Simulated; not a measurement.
# How strongly the parts of NbH2(331) slab with I (83 atoms) bind

How much energy holds the two parts of NbH2(331) slab with I (83 atoms) together, how does it fall off with distance, and how much does it hang on the functional?

Program: an electronic-structure code. Level of theory: Kohn-Sham DFT, PBE+D3(BJ), PAW (set soft_2, large core), plane waves. Results are calculated unless marked as measured.

## Step 1: The starting structure

The cell holds 83 atoms: 27 Nb, 54 H and 2 I. Cell: a = 9.680 Å, b = 7.215 Å, c = 27.730 Å, α = 90.0°, β = 90.0°, γ = 102.9°. It derives from NbH2 (fluorite-type). Fluorite-type NbH2 (a = 4.563 Å), (331) slab of 9 repeat layers, 3 x 1 surface cells, 16 Å of vacuum; atoms within 2.83 Å of the bottom held; 2 I on hollow sites; displaced by a Gaussian of 0.03 Å. Regions: slab, 81 atoms (27 Nb and 54 H); I adsorbates, 2 atoms (2 I). Vacuum lies along c.

What the set-up can't give: The main run has no spin polarisation, so moments on Nb can't form in it, and no Hubbard term. The levels lack spin–orbit coupling, which is large for the heavy elements here. 27 of the 83 atoms are held fixed where they were built.

## Step 2: Single point at the start

The forces at the start show how far the geometry lies from a minimum of this functional.

The input, input.yaml:

```yaml
crystal:
  lattice:
    - [9.67958, 0.0, 0.0]
    - [-1.61326, 7.03206, 0.0]
    - [0.0, 0.0, 27.73]
  atoms:
    - { symbol: Nb, position: [0.00064, 0.99076, 0.29808] }
    - { symbol: H, position: [0.85735, 0.14516, 0.28815] }
    - { symbol: H, position: [0.8013, 0.82931, 0.30591] }
    - { symbol: Nb, position: [0.8916, 0.35999, 0.33301] }
    - { symbol: H, position: [0.75191, 0.51264, 0.32601] }
    - { symbol: H, position: [0.69772, 0.19461, 0.34512] }
    - { symbol: Nb, position: [0.78622, 0.73701, 0.37294] }
    - { symbol: H, position: [0.97829, 0.87875, 0.36382] }
    - { symbol: H, position: [0.9296, 0.57322, 0.38332] }
    - { symbol: Nb, position: [0.68301, 0.09432, 0.41012] }
    - { symbol: H, position: [0.87778, 0.25663, 0.40235] }
    - { symbol: H, position: [0.8195, 0.93862, 0.41986] }
    - { symbol: Nb, position: [0.90543, 0.46817, 0.44878] }
    - { symbol: H, position: [0.77709, 0.61826, 0.43962] }
    - { symbol: H, position: [0.71475, 0.30185, 0.45983] }
    - { symbol: Nb, position: [0.80388, 0.83452, 0.48646] }
    - { symbol: H, position: [0.98919, 0.98348, 0.47598] }
    - { symbol: H, position: [0.94048, 0.67306, 0.49601] }
    - { symbol: Nb, position: [0.69708, 0.19786, 0.5244] }
    - { symbol: H, position: [0.89675, 0.35416, 0.51429] }
    - { symbol: H, position: [0.83953, 0.04536, 0.53168] }
    - { symbol: Nb, position: [0.92531, 0.56657, 0.56185] }
    - { symbol: H, position: [0.78599, 0.72444, 0.55265] }
    - { symbol: H, position: [0.73471, 0.4053, 0.57128] }
    - { symbol: Nb, position: [0.82064, 0.9386, 0.60014] }
    - { symbol: H, position: [0.68811, 0.08834, 0.5902] }
    - { symbol: H, position: [0.96146, 0.78143, 0.60915] }
    - { symbol: Nb, position: [0.66736, 0.99361, 0.29684] }
    - { symbol: H, position: [0.52112, 0.13602, 0.28738] }
    - { symbol: H, position: [0.47295, 0.83526, 0.30676] }
    - { symbol: Nb, position: [0.56221, 0.35312, 0.33384] }
    - { symbol: H, position: [0.4176, 0.52048, 0.32723] }
    - { symbol: H, position: [0.36873, 0.19867, 0.34582] }
    - { symbol: Nb, position: [0.46021, 0.72933, 0.37405] }
    - { symbol: H, position: [0.64778, 0.89047, 0.36561] }
    - { symbol: H, position: [0.60158, 0.57214, 0.38335] }
    - { symbol: Nb, position: [0.34978, 0.09871, 0.41146] }
    - { symbol: H, position: [0.54152, 0.24856, 0.40343] }
    - { symbol: H, position: [0.48833, 0.9361, 0.42021] }
    - { symbol: Nb, position: [0.57865, 0.46475, 0.45006] }
    - { symbol: H, position: [0.43537, 0.61911, 0.44061] }
    - { symbol: H, position: [0.37882, 0.29972, 0.45724] }
    - { symbol: Nb, position: [0.47192, 0.83019, 0.48666] }
    - { symbol: H, position: [0.66057, 0.99005, 0.4779] }
    - { symbol: H, position: [0.61274, 0.67258, 0.4969] }
    - { symbol: Nb, position: [0.36649, 0.19252, 0.52527] }
    - { symbol: H, position: [0.56213, 0.35688, 0.51429] }
    - { symbol: H, position: [0.50885, 0.04211, 0.53397] }
    - { symbol: Nb, position: [0.59568, 0.56681, 0.56189] }
    - { symbol: H, position: [0.45095, 0.73024, 0.55185] }
    - { symbol: H, position: [0.40354, 0.40905, 0.56987] }
    - { symbol: Nb, position: [0.48873, 0.93472, 0.59955] }
    - { symbol: H, position: [0.35213, 0.08897, 0.5894] }
    - { symbol: H, position: [0.62665, 0.7718, 0.6119] }
    - { symbol: Nb, position: [0.32965, 0.9981, 0.29948] }
    - { symbol: H, position: [0.19355, 0.1464, 0.28982] }
    - { symbol: H, position: [0.14049, 0.82826, 0.30709] }
    - { symbol: Nb, position: [0.22086, 0.35557, 0.33568] }
    - { symbol: H, position: [0.08585, 0.51271, 0.32702] }
    - { symbol: H, position: [0.03149, 0.20558, 0.34507] }
    - { symbol: Nb, position: [0.12063, 0.72603, 0.37334] }
    - { symbol: H, position: [0.31825, 0.88657, 0.36514] }
    - { symbol: H, position: [0.26038, 0.56831, 0.38364] }
    - { symbol: Nb, position: [0.01282, 0.09564, 0.4101] }
    - { symbol: H, position: [0.20794, 0.25245, 0.40131] }
    - { symbol: H, position: [0.15263, 0.94014, 0.41968] }
    - { symbol: Nb, position: [0.2441, 0.46736, 0.45139] }
    - { symbol: H, position: [0.10693, 0.61806, 0.43891] }
    - { symbol: H, position: [0.04837, 0.2976, 0.45841] }
    - { symbol: Nb, position: [0.13922, 0.83325, 0.48754] }
    - { symbol: H, position: [0.33124, 0.98151, 0.47654] }
    - { symbol: H, position: [0.27921, 0.67504, 0.49826] }
    - { symbol: Nb, position: [0.03556, 0.20295, 0.52598] }
    - { symbol: H, position: [0.22165, 0.35626, 0.51492] }
    - { symbol: H, position: [0.171, 0.04058, 0.53443] }
    - { symbol: Nb, position: [0.26031, 0.56862, 0.56372] }
    - { symbol: H, position: [0.11829, 0.7234, 0.55302] }
    - { symbol: H, position: [0.0643, 0.4093, 0.57074] }
    - { symbol: Nb, position: [0.15587, 0.93663, 0.60007] }
    - { symbol: H, position: [0.01875, 0.10077, 0.59203] }
    - { symbol: H, position: [0.30093, 0.78127, 0.60838] }
    - { symbol: I, position: [0.49116, 0.3019, 0.66254] }
    - { symbol: I, position: [0.14258, 0.83264, 0.71126] }
kpoints:
  mp_grid: { grid: [2, 2, 1] }
hamiltonian:
  xc: pbe
  dispersion: d3bj
  pseudopotentials: { kind: paw, core: large }
scf:
  occupations: { method: fermi_dirac, width: 0.05 }
output:
  forces: true
```

The run is started by

```sh
> dft run input.yaml --threads 4 --pin off --max-ram 15872MiB --backend cpu --events-out ev --progress --plain --runs-dir out
```

Numbers of over 12 decimals in the logs are rounded to 6 here.

Output:

```text
[...]
Pseudopotentials: kind: paw
Pseudopotential: Nb, paw, valence charge 13, recommended cutoff 420 eV (normal), Nb.paw
Pseudopotential: H, paw, valence charge 1, recommended cutoff 420 eV (normal), H.paw
Pseudopotential: I, paw, valence charge 7, recommended cutoff 420 eV (normal), I.paw#standard-large-core
[... 5 lines on functional and potentials left out ...]
Crystal: 83 atoms, lattice volume = 1887.509 Å³
Basis set: ecut = 420 eV, 36815 PW (Γ), exchange–correlation on 144×100×384 points (8 copies of the dense FFT grid, shifted against one another)
Bands: 293, of which v1, the nominal top of the filled ones, is band 210 counted from 1 (209 counted from 0)
Symmetry: 1 space group operations
Space group: P1 (ITA 1), of the structure as read, at distance tolerance 1.2e-4 Å
k-points: 4
[... 7 lines on functional and potentials left out ...]
Initial density: superposition of atomic densities (neutral atoms: chi_scale 0, normalization atom)
Initial wavefunctions: pseudopotential atomic-orbital guess
[...]
SCF iter   1: F=—  HF=-134176.978191 eV  |F-HF|=—  |Δ(HF+E_count)|=         —  Δρ=7.16e-2  dr2=1.82e2  ethr=3.10e-3  ⟨swp⟩=9.0  Hψ=5794  notcnv=0  defer=70
preconditioner: auto → LDOS  [metal: Δε(μ)=0.009 eV  Ē_g=7.622 eV  σ=0.050 eV  W_gap=0.05  n_scr=324 (ndim 8)  ℏωp=12.2 eV  f_vac=0.536  D(μ)=31.26/eV (n_scr^D=154)  β→1.0]
[...]
SCF iter  10: F=—  HF=-134129.798938 eV  |F-HF|=—  |Δ(HF+E_count)|=   1.32e-6  Δρ=2.41e-6  dr2=2.26e-7  ethr=6.27e-10  ⟨swp⟩=2.0  Hψ=1385  notcnv=0  defer=188
SCF iter  11: F=-134129.798938 eV  HF=-134129.798938 eV  |F-HF|=1.75e-8  |Δ(HF+E_count)|=   1.24e-7  Δρ=8.03e-7  dr2=3.47e-8  ethr=2.39e-11  ⟨swp⟩=5.0  Hψ=3873  notcnv=0
SCF 1 converged in 11 iterations: F = -134129.798938 eV  dr2 = 3.47e-8
[...]
SCF converged after 11 iterations
Free energy (F): -134129.798938 eV
Harris-Foulkes:  -134129.798938 eV  (|F-HF|=1.75e-8)
Internal energy: -134129.537314 eV  (E = F + TS)
E sigma→0 (E₀):  -134129.668126 eV
Entropy (-TS):   -0.261624 eV (-3.152 meV/atom)
Fermi energy:    2.484759 eV
--- Per-component energies (eV) ---
[...]
Σ components = -134129.798938   (vs F -134129.798938, Δ=0.00e0)
--- Forces (eV/Å), atoms counted from 1 ---
  atom   1  Nb    -0.16643598     0.68837369     2.09483321
  atom   2  H      0.18203159     0.10746741    -0.61457064
  atom   3  H      0.23385549     0.10327214    -0.36285547
  atom   4  Nb     0.03692364    -0.97579314     1.74549983
[...]
atom  83  I     -0.07129966     0.43397323    -1.48532269
  max |Σ_I F_I| component: 7.17e-5 eV/Å
```

The job ended after 47 s (4 threads of Arm Neoverse V2, shared host; peak memory 8.8 GiB; 3.1 min of CPU time).

In the SCF lines HF is the Harris–Foulkes energy and dr2 the Hartree energy of the density residual, in eV; the loop may stop once dr2 is under the threshold and the program's other checks hold. Hψ counts applications of the Hamiltonian.

The program notes that potentials were chosen by core size.

The r.m.s. force at the start is 0.48 eV/Å.

## Step 3: Relaxation

The atoms are relaxed in the fixed cell, aiming at the force tolerance of the input.

The input, input.yaml:

```yaml
crystal:
  lattice:
    - [9.67958, 0.0, 0.0]
    - [-1.61326, 7.03206, 0.0]
    - [0.0, 0.0, 27.73]
  atoms:
    [... the 83 atom lines of step 2 ...]
kpoints:
  mp_grid: { grid: [2, 2, 1] }
hamiltonian:
  xc: pbe
  dispersion: d3bj
  pseudopotentials: { kind: paw, core: large }
scf:
  occupations: { method: fermi_dirac, width: 0.05 }
output:
  forces: true
relax:
  f_tol: 0.05
  max_steps: 120
  constraints:
    - { sites: [0, 1, 2, 3, 4, 5, 6, 7, 8, 27, 28, 29, 30, 31, 32, 33, 34, 35, 54, 55, 56, 57, 58, 59, 60, 61, 62], fix: xyz }
```

Output:

```text
[...]
Crystal: 83 atoms, lattice volume = 1887.509 Å³
Basis set: ecut = 420 eV, 36815 PW (Γ), exchange–correlation on 144×100×384 points (8 copies of the dense FFT grid, shifted against one another)
Bands: 293, of which v1, the nominal top of the filled ones, is band 210 counted from 1 (209 counted from 0)
Symmetry: 1 space group operations
[...]
k-points: 4
[...]
SCF iter   1: F=—  HF=-134176.978193 eV  |F-HF|=—  |Δ(HF+E_count)|=         —  Δρ=7.16e-2  dr2=1.82e2  ethr=3.10e-3  ⟨swp⟩=9.0  Hψ=5794  notcnv=0  defer=70
[...]
SCF iter   8: F=-134129.798921 eV  HF=-134129.798935 eV  |F-HF|=1.45e-5  |Δ(HF+E_count)|=   4.69e-5  Δρ=1.80e-5  dr2=2.54e-5  ethr=1.49e-8  ⟨swp⟩=3.0  Hψ=4096  notcnv=0
SCF 1 converged in 8 iterations: F = -134129.798921 eV  dr2 = 2.54e-5
[...]
relax step   1: F+E_penalty+E_count = -134129.79892067 eV  Δ(F+E_penalty+E_count) = +0.000e0 eV  max|allowed force component| = 2.183e0 eV/Å  Δτ_max = 0.0000 Å  (8 SCF iters, dr2 threshold 6.25e-5 eV, accepted)
[...]
relax step   2: F+E_penalty+E_count = -134131.09159822 eV  Δ(F+E_penalty+E_count) = -1.293e0 eV  max|allowed force component| = 1.345e0 eV/Å  Δτ_max = 0.1949 Å  (6 SCF iters, dr2 threshold 1.00e-4 eV, accepted)
[...]
relax step   3: F+E_penalty+E_count = -134131.57812672 eV  Δ(F+E_penalty+E_count) = -4.865e-1 eV  max|allowed force component| = 6.601e-1 eV/Å  Δτ_max = 0.1949 Å  (7 SCF iters, dr2 threshold 1.00e-4 eV, accepted)
relax step   4: F+E_penalty+E_count = -134131.89337772 eV  Δ(F+E_penalty+E_count) = -3.153e-1 eV  max|allowed force component| = 3.630e-1 eV/Å  Δτ_max = 0.1998 Å  (7 SCF iters, dr2 threshold 1.00e-4 eV, accepted)
relax step   5: F+E_penalty+E_count = -134132.06940179 eV  Δ(F+E_penalty+E_count) = -1.760e-1 eV  max|allowed force component| = 2.200e-1 eV/Å  Δτ_max = 0.1940 Å  (6 SCF iters, dr2 threshold 3.17e-5 eV, accepted)
relax step   6: F+E_penalty+E_count = -134132.14401030 eV  Δ(F+E_penalty+E_count) = -7.461e-2 eV  max|allowed force component| = 1.804e-1 eV/Å  Δτ_max = 0.1930 Å  (7 SCF iters, dr2 threshold 1.46e-5 eV, accepted)
relax step   7: F+E_penalty+E_count = -134132.19074650 eV  Δ(F+E_penalty+E_count) = -4.674e-2 eV  max|allowed force component| = 1.545e-1 eV/Å  Δτ_max = 0.2000 Å  (5 SCF iters, dr2 threshold 1.20e-5 eV, accepted)
relax step   8: F+E_penalty+E_count = -134132.22512970 eV  Δ(F+E_penalty+E_count) = -3.438e-2 eV  max|allowed force component| = 9.633e-2 eV/Å  Δτ_max = 0.1951 Å  (6 SCF iters, dr2 threshold 1.60e-5 eV, accepted)
relax step   9: F+E_penalty+E_count = -134132.25162681 eV  Δ(F+E_penalty+E_count) = -2.650e-2 eV  max|allowed force component| = 8.586e-2 eV/Å  Δτ_max = 0.1951 Å  (6 SCF iters, dr2 threshold 3.61e-6 eV, accepted)
relax step  10: F+E_penalty+E_count = -134132.27398020 eV  Δ(F+E_penalty+E_count) = -2.235e-2 eV  max|allowed force component| = 8.231e-2 eV/Å  Δτ_max = 0.1955 Å  (6 SCF iters, dr2 threshold 2.87e-6 eV, accepted)
relax step  11: F+E_penalty+E_count = -134132.29411660 eV  Δ(F+E_penalty+E_count) = -2.014e-2 eV  max|allowed force component| = 9.698e-2 eV/Å  Δτ_max = 0.1959 Å  (6 SCF iters, dr2 threshold 5.38e-6 eV, accepted)
relax step  12: F+E_penalty+E_count = -134132.31330413 eV  Δ(F+E_penalty+E_count) = -1.919e-2 eV  max|allowed force component| = 9.576e-2 eV/Å  Δτ_max = 0.1966 Å  (6 SCF iters, dr2 threshold 8.64e-6 eV, accepted)
relax step  13: F+E_penalty+E_count = -134132.33779174 eV  Δ(F+E_penalty+E_count) = -2.449e-2 eV  max|allowed force component| = 1.127e-1 eV/Å  Δτ_max = 0.1958 Å  (6 SCF iters, dr2 threshold 8.94e-6 eV, accepted)
relax step  14: F+E_penalty+E_count = -134132.37396237 eV  Δ(F+E_penalty+E_count) = -3.617e-2 eV  max|allowed force component| = 1.678e-1 eV/Å  Δτ_max = 0.1951 Å  (6 SCF iters, dr2 threshold 1.24e-5 eV, accepted)
relax step  15: F+E_penalty+E_count = -134132.42570961 eV  Δ(F+E_penalty+E_count) = -5.175e-2 eV  max|allowed force component| = 2.263e-1 eV/Å  Δτ_max = 0.1950 Å  (5 SCF iters, dr2 threshold 2.82e-5 eV, accepted)
relax step  16: F+E_penalty+E_count = -134132.48666132 eV  Δ(F+E_penalty+E_count) = -6.095e-2 eV  max|allowed force component| = 2.339e-1 eV/Å  Δτ_max = 0.1949 Å  (6 SCF iters, dr2 threshold 5.12e-5 eV, accepted)
relax step  17: F+E_penalty+E_count = -134132.52121205 eV  Δ(F+E_penalty+E_count) = -3.455e-2 eV  max|allowed force component| = 8.226e-2 eV/Å  Δτ_max = 0.1914 Å  (5 SCF iters, dr2 threshold 5.47e-5 eV, accepted)
relax step  18: F+E_penalty+E_count = -134132.50937485 eV  Δ(F+E_penalty+E_count) = +1.184e-2 eV  max|allowed force component| = 2.443e-1 eV/Å  Δτ_max = 0.1964 Å  (8 SCF iters, rejected (line search))
relax step  19: F+E_penalty+E_count = -134132.53075385 eV  Δ(F+E_penalty+E_count) = -9.542e-3 eV  max|allowed force component| = 4.539e-2 eV/Å  Δτ_max = 0.0957 Å  (8 SCF iters, accepted)
[...]
relax step  20: F+E_penalty+E_count = -134132.53455618 eV  Δ(F+E_penalty+E_count) = -3.802e-3 eV  max|allowed force component| = 4.195e-2 eV/Å  Δτ_max = 0.0967 Å  (8 SCF iters, accepted)
SCF converged after 8 iterations
Free energy (F): -134132.534556 eV
[...]
Internal energy: -134132.272671 eV  (E = F + TS)
E sigma→0 (E₀):  -134132.403613 eV
Entropy (-TS):   -0.261886 eV (-3.155 meV/atom)
Fermi energy:    2.707595 eV
[...]
--- Forces (eV/Å), atoms counted from 1 ---
  atom   1  Nb    -0.15817166     0.64705638     1.95713355
  atom   2  H      0.18081907     0.09190753    -0.62117148
  atom   3  H      0.23196662     0.11527160    -0.37030010
  atom   4  Nb    -0.01283064    -0.87092204     1.24466300
  atom   5  H     -0.03766513     0.20235340    -0.25762484
  atom   6  H      0.12117470     0.14021682    -0.59742107
  atom   7  Nb     0.31055444    -0.59527351    -0.32861405
  atom   8  H      0.11296170     0.27346991    -0.33006698
  atom   9  H     -0.19474815     0.05387419    -0.51151840
  atom  10  Nb    -0.00213561    -0.00305636     0.00075286
  atom  11  H      0.00125894    -0.00062365     0.00042195
  atom  12  H     -0.00170160    -0.00227615     0.00025441
  atom  13  Nb    -0.00972765    -0.00149599     0.00898071
  atom  14  H     -0.00237289     0.00333829    -0.00170086
[...]
atom  82  I      0.00406626     0.01711295     0.04194846
  atom  83  I      0.01472706    -0.01020456    -0.01318115
  max |Σ_I F_I| component: 8.18e-5 eV/Å
--- Relaxed structure (20 steps of the walk, 19 accepted, 0 SCFs on fresh bases) ---
  F+E_penalty+E_count = -134132.53455618 eV   max|allowed force component| = 4.195e-2 eV/Å
  atoms:
    - { symbol: Nb, position: [0.00064, 0.990760, 0.298080] }
    - { symbol: H, position: [0.85735, 0.145160, 0.28815] }
    - { symbol: H, position: [0.8013, 0.829310, 0.30591] }
    - { symbol: Nb, position: [0.8916, 0.35999, 0.33301] }
[...]
- { symbol: I, position: [-0.0031369, 1.024249, 0.673324] }
```

It took 10 min on 4 threads; peak memory 8.9 GiB.

The relaxation converged after 20 steps, 2.74 eV below its start, with a largest force component of 0.042 eV/Å on the free atoms.

(Part 1 of 3 ends here.)

[Logs are printed without paths, hosts, clocks, repeated set-up lines and the standing remarks that a program may print on its own settings, such as how far it seeks lower states.]

[Hosts, paths, dates, database ids (printed as entryN), source tags and the programs' standing remarks are cut or masked in the printed files.]
